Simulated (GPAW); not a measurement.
## O K ELNES/XANES of KClO3 (R3m) from DFT

How does the O K edge of KClO3 (R3m) move when the bonds are compressed or stretched?

Calculated with GPAW 26.7.0; X-ray absorption from dipole matrix elements to empty bands, plane-wave PAW LDA.

**1. The structure**

Symmetry: R3m, No. 160, trigonal system. The conventional cell has a = 5.824 Å, b = 5.824 Å, c = 9.105 Å, α = 90.00°, β = 90.00°, γ = 120.00°. Nearest to K lie 9 O at 2.92 to 3.06 Å. Cl has 3 O at 1.51 Å nearest. Nearest to O lie 1 Cl at 1.51 Å and 3 K at 2.92 to 3.06 Å. Farther neighbours and most contacts between anions are not listed.

Structure file:

```
K Cl O
1.0
     2.91201    1.68125    3.03490
    -2.91201    1.68125    3.03490
     0.00000   -3.36250    3.03490
K Cl O
1 1 3
Direct
  0.98146 0.98146 0.98146
  0.48914 0.48914 0.48914
  0.41275 0.41275 0.82886
  0.41275 0.82886 0.41275
  0.82886 0.41275 0.41275
```

**2. Ground state of the crystal**

The ground state comes first: it tells whether the system has a gap, which decides how the excited electron is treated.

File scf.py:

```python
import numpy as np
from ase import Atoms
from ase.parallel import parprint, paropen
from gpaw import GPAW, PW, FermiDirac, Mixer, MixerDif, setup_paths
from gpaw.test import gen
setup_paths.insert(0, '.')
gen('O', name='nch1s', xcname='LDA', corehole=(1, 0, 0), write_xml=True)
from gpaw.mpi import world
world.barrier()

atoms = Atoms('KClO3',
    cell=[[2.9120082, 1.68124872, 3.0349034],
     [-2.9120082, 1.68124872, 3.0349034],
     [0, -3.36249744, 3.0349034]],
    scaled_positions=[[0.981463, 0.981463, 0.981463],
     [0.489136, 0.489136, 0.489136],
     [0.412752, 0.412752, 0.828861],
     [0.412752, 0.828861, 0.412752],
     [0.828861, 0.412752, 0.412752]],
    pbc=True)
atoms.calc = calc = GPAW(legacy_gpaw=True, mode=PW(500), xc='LDA', setups={2: 'nch1s'},
    kpts={'size': (6, 6, 6), 'gamma': True}, occupations=FermiDirac(0.05),
    charge=0, mixer=Mixer(0.1, 5, 50), maxiter=150,
    convergence={'density': 0.0001}, txt='scf.txt')
energy = atoms.get_potential_energy() + calc.get_reference_energy()
ef = calc.get_fermi_level()
out = dict(energy=energy, fermi=ef, forces=atoms.get_forces().tolist())
parprint(f'all-electron energy {energy:.4f} eV, Fermi level {ef:.4f} eV')
ev = np.array([[calc.get_eigenvalues(k, s) for k in range(len(calc.get_ibz_k_points()))] for s in range(calc.get_number_of_spins())])
out['homo'], out['lumo'], out['counts'] = ev[ev < ef].max(), ev[ev > ef].min(), sorted(set((ev < ef).sum((0, 2)).tolist()))
out['filled'] = (ev[:, 0] < ef).sum(1).tolist()
import json
with paropen('out.json', 'w') as f:
    json.dump(out, f)
```

Command:

```bash
> OMP_NUM_THREADS=1 mpirun -n 2 gpaw python scf.py
```

Numbers of over 12 decimals in the logs are rounded to 6 here.

The program printed:

```text
Input parameters:
  convergence: {density: 0.0001}
  kpts: {gamma: True,
         size: (6, 6, 6)}
  maxiter: 150
  mixer: {backend: pulay,
          beta: 0.1,
          method: separate,
          nmaxold: 5,
          weight: 50}
  mode: {ecut: 500.0,
         name: pw}
  occupations: {fixmagmom: False,
                name: fermi-dirac,
                width: 0.05}
  setups: {2: nch1s}

Initialize ...

[... PAW data sets ...]

Reference energy: -34943.523824  # eV

Spin-paired calculation

[... convergence settings ...]
Symmetries present (total): 2
  [... symmetry matrices ...]

216 k-points: 6 x 6 x 6 Monkhorst-Pack grid + [1/12,1/12,1/12]
68 k-points in the irreducible part of the Brillouin zone
       k-points in crystal coordinates                weights
   0:     0.00000000    0.00000000    0.00000000          1/216
   1:     0.00000000    0.00000000    0.16666667          2/216
   2:     0.00000000    0.00000000    0.33333333          2/216
   3:     0.00000000    0.00000000    0.50000000          1/216
   4:     0.16666667   -0.16666667    0.00000000          2/216
   5:     0.16666667   -0.16666667    0.16666667          4/216
   6:     0.16666667   -0.16666667    0.33333333          4/216
   7:     0.16666667   -0.16666667    0.50000000          2/216
   8:     0.16666667    0.00000000   -0.33333333          4/216
   9:     0.16666667    0.00000000   -0.16666667          4/216
          ...
  67:     0.50000000    0.50000000    0.50000000          1/216

Wave functions: Plane wave expansion
  Cutoff energy: 500.000 eV
  Number of coefficients (min, max): 2253, 2291
  Pulay-stress correction: 0.000000 eV/Ang^3 (de/decut=0.000000)
  Using FFTW library
  Wavefunction extrapolation:
    Improved wavefunction reuse through dual PAW basis

Occupation numbers: Fermi-Dirac:
  width: 0.0500  # eV

Eigensolver
   Davidson(niter=2)

Densities:
  Coarse grid: 24*24*24 grid
  Fine grid: 48*48*48 grid
  Total Charge: 0.000000

Density mixing:
  Method: separate
  Backend: pulay
  Linear mixing parameter: 0.1
  old densities: 5
  Width of damping distribution: 1.1
  Damping of long wavelength oscillations: 50

[... Hamiltonian set-up ...]
Number of atoms: 5
Number of atomic orbitals: 21
Number of bands in calculation: 21
Number of valence electrons: 34
Bands to converge: occupied

... initialized

Initializing position-dependent things.

Density initialized from atomic densities
Creating initial wave functions:
  21 bands from LCAO basis set

           K

         O     O
           Cl
          O

Atomic positions and initial magnetic moments

Positions:
   0 K      0.000000   -0.000000    8.935936    ( 0.0000,  0.0000,  0.0000)
   1 Cl    -0.000000    0.000000    4.453442    ( 0.0000,  0.0000,  0.0000)
   2 O      0.000000   -1.399165    5.020838    ( 0.0000,  0.0000,  0.0000)
   3 O     -1.211713    0.699583    5.020838    ( 0.0000,  0.0000,  0.0000)
   4 O      1.211713    0.699583    5.020838    ( 0.0000,  0.0000,  0.0000)

Unit cell:
           periodic     x           y           z      points  spacing
  1. axis:    yes    2.912008    1.681249    3.034903    24     0.1838
  2. axis:    yes   -2.912008    1.681249    3.034903    24     0.1838
  3. axis:    yes    0.000000   -3.362497    3.034903    24     0.1838

  Lengths:   4.529573   4.529573   4.529573
  Angles:   80.015030  80.015030  80.015030

Effective grid spacing dv^(1/3) = 0.1861

iter:   1   -27.822491
iter:   2   -25.695670   -0.84  -0.92
iter:   3   -23.892141   -0.77  -1.05
iter:   4   -23.863022   -1.59  -1.40
iter:   5   -23.809950   -2.38  -1.71
iter:   6   -23.810131   -3.78  -2.43
iter:   7   -23.808885c  -3.68  -2.57
iter:   8   -23.808648c  -4.70  -2.87
iter:   9   -23.808816c  -4.58  -3.00
iter:  10   -23.808515c  -4.59  -2.99
iter:  11   -23.808506c  -5.78  -3.71
iter:  12   -23.808504c  -6.59  -3.92
iter:  13   -23.808502c  -6.76  -4.02c
iter:  14   -23.808502c  -7.66c -4.33c

Converged after 14 iterations.

Dipole moment: (0.000000, -0.000000, 6.314377) |e|*Ang

Energy contributions relative to reference atoms: (reference = -34943.523824)

Kinetic:         +1.845362
Potential:       +4.450695
External:        +0.000000
XC:             -29.547353
Entropy (-ST):   -0.000000
Local:           -0.557206
SIC:             +0.000000
--------------------------
Free energy:    -23.808502
Extrapolated:   -23.808502

Showing only first 2 kpts
 Kpt  Band  Eigenvalues  Occupancy
  0    15     -0.19087    2.00000
  0    16      0.11003    2.00000
  0    17      5.90504    0.00000
  0    18      7.19785    0.00000

  1    15     -0.09870    2.00000
  1    16      0.06188    2.00000
  1    17      6.17463    0.00000
  1    18      7.00803    0.00000

Fermi level: 2.91929

Gap: 5.045 eV
Transition (v -> c):
  (s=0, k=67, n=16, [0.50, 0.50, 0.50]) -> (s=0, k=67, n=17, [0.50, 0.50, 0.50])
No difference between direct/indirect transitions

Forces in eV/Ang:
  0 K     0.00000   -0.00000    0.12705
  1 Cl    0.00000    0.00000    0.11831
  2 O     0.00000    0.14882   -0.08110
  3 O     0.12888   -0.07441   -0.08110
  4 O    -0.12888   -0.07441   -0.08110
Scalar-relativistic atomic LDA calculation for O (Oxygen, Z=8)
Core hole in 1s state (1s occupation: 2.0)
300 radial gridpoints.
|------------------------------------------------|
|------------------------------------------------|
[... the atom generator's iteration count ...]

Energy contributions:
-------------------------
Kinetic:      +74.266897
XC:            -7.772280
Potential:   -141.018865
-------------------------
Total:        -74.524248

state      eigenvalue         ekin         rmax
-----------------------------------------------
1s^2.0 :   -18.772897    28.821965        0.130
2s^2.0 :    -0.872866     3.204810        0.874
2p^4.0 :    -0.337925     2.553337        0.813
-----------------------------------------------
(units: Bohr and Hartree)

Generating PAW setup
Kinetic energy of the core from tauc = 57.689706
Cutoffs:
rc(s)=1.300
rc(p)=1.130
rc(d)=1.170
rc(vbar)=1.300
rc(comp)=1.260
rc(nct)=1.300

Kinetic energy of the core states: 57.643930
Charge: 0.0
Core electrons: 2.0
Valence electrons: 6.0
Pseudo-core charge: 0.000776
Shape function alpha=6.299
Pseudo-electron charge 5.666261
state    eigenvalue         norm
--------------------------------
2s(2) :    -0.872866     1.079797
*s    :     0.127134
2p(4) :    -0.337925     0.876472
*p    :     0.662075
*d    :     0.000000
--------------------------------

Diagonalizing with gridspacing h=0.050

state   all-electron     PAW
-------------------------------
2s:      -0.872866    -0.873954
2p:      -0.337925    -0.341740
*d:                    0.050276
*f:                    0.077289
-------------------------------
all-electron energy -34967.3323 eV, Fermi level 2.9193 eV
```

Elapsed: 29 s, on 2 MPI ranks of Arm Neoverse V1, shared host; peak memory 0.23 GiB; 58 s of CPU time.

The mesh shows a gap of 5.04 eV, so the hole is first treated in a charged cell, without the excited electron.

**3. Supercell without a hole, the energy reference**

The photon energy needs a difference of total energies, so the cell and mesh of the coming hole run are first run without a hole.

Changes to scf.py since step 2:

```diff
@@ -10,14 +10,19 @@
 
-atoms = Atoms('KClO3',
-    cell=[[2.9120082, 1.68124872, 3.0349034],
-     [-2.9120082, 1.68124872, 3.0349034],
-     [0, -3.36249744, 3.0349034]],
-    scaled_positions=[[0.981463, 0.981463, 0.981463],
-     [0.489136, 0.489136, 0.489136],
-     [0.412752, 0.412752, 0.828861],
-     [0.412752, 0.828861, 0.412752],
-     [0.828861, 0.412752, 0.412752]],
+atoms = Atoms('K2Cl2O6',
+    cell=[[-5.8240164, 0, 0],
+     [2.9120082, -5.04374615, 0],
+     [2.9120082, -1.68124872, 6.0698068]],
+    scaled_positions=[[0.4907315, 0.5092685, 0.4721945],
+     [0.9907315, 0.0092685, 0.9721945],
+     [0.244568, 0.755432, 0.733704],
+     [0.744568, 0.255432, 0.233704],
+     [0.4144305, 0.0016785, 0.8271825],
+     [0.9144305, 0.5016785, 0.3271825],
+     [0.4144305, 0.5855695, 0.8271825],
+     [0.9144305, 0.0855695, 0.3271825],
+     [0.9983215, 0.5855695, 0.8271825],
+     [0.4983215, 0.0855695, 0.3271825]],
     pbc=True)
-atoms.calc = calc = GPAW(legacy_gpaw=True, mode=PW(500), xc='LDA', setups={2: 'nch1s'},
-    kpts={'size': (6, 6, 6), 'gamma': True}, occupations=FermiDirac(0.05),
+atoms.calc = calc = GPAW(legacy_gpaw=True, mode=PW(500), xc='LDA', setups={4: 'nch1s'},
+    kpts={'size': (3, 3, 3), 'gamma': True}, occupations=FermiDirac(0.02),
     charge=0, mixer=Mixer(0.1, 5, 50), maxiter=150,
```

The program printed:

```text
Input parameters:
  convergence: {density: 0.0001}
  kpts: {gamma: True,
         size: (3, 3, 3)}
  maxiter: 150
  mixer: {backend: pulay,
          beta: 0.1,
          method: separate,
          nmaxold: 5,
          weight: 50}
  mode: {ecut: 500.0,
         name: pw}
  occupations: {fixmagmom: False,
                name: fermi-dirac,
                width: 0.02}
  setups: {4: nch1s}

Initialize ...

[...]
<dir> UserWarning: Initial realspace grid (32,32,36) inconsistent with symmetries.
  warnings.warn(
<dir> UserWarning: Using symmetrized grid: (36,36,36).

  warnings.warn('Using symmetrized grid: ({},{},{}).\n'.format(*N_c))
<dir> UserWarning: Initial realspace grid (32,32,36) inconsistent with symmetries.
  warnings.warn(
<dir> UserWarning: Using symmetrized grid: (36,36,36).

  warnings.warn('Using symmetrized grid: ({},{},{}).\n'.format(*N_c))
all-electron energy -69934.6447 eV, Fermi level 2.9191 eV
[key lines of the parts left out:]
Converged after 14 iterations.
Dipole moment: (-13.539313, 7.816937, 6.048209) |e|*Ang
Free energy:    -47.597047
Fermi level: 2.91912
```

Wall time 31 s (2 MPI ranks); peak memory 0.27 GiB.

Reference energy: -69934.645 eV with the cores included.

(Continued in part 2 of 3.)

[Banner, clock and machine lines of the logs are left out without a mark of their own.]

[Logs are printed without paths, hosts, clocks, repeated set-up lines and the standing remarks that a program may print on its own settings, such as how far it seeks lower states.]

[Hosts, paths, dates, database ids (printed as entryN), source tags and the programs' standing remarks are cut or masked in the printed files.]

[Lists of maxima count a maximum above −3 eV only where it reaches 4 % of the highest in the window and stands out from its surroundings by 2 % of it (1.5 % where it reaches 55 %); shoulders and weaker maxima are passed over, and of the rest the first, up to two pre-edge ones and the few strongest are named.]
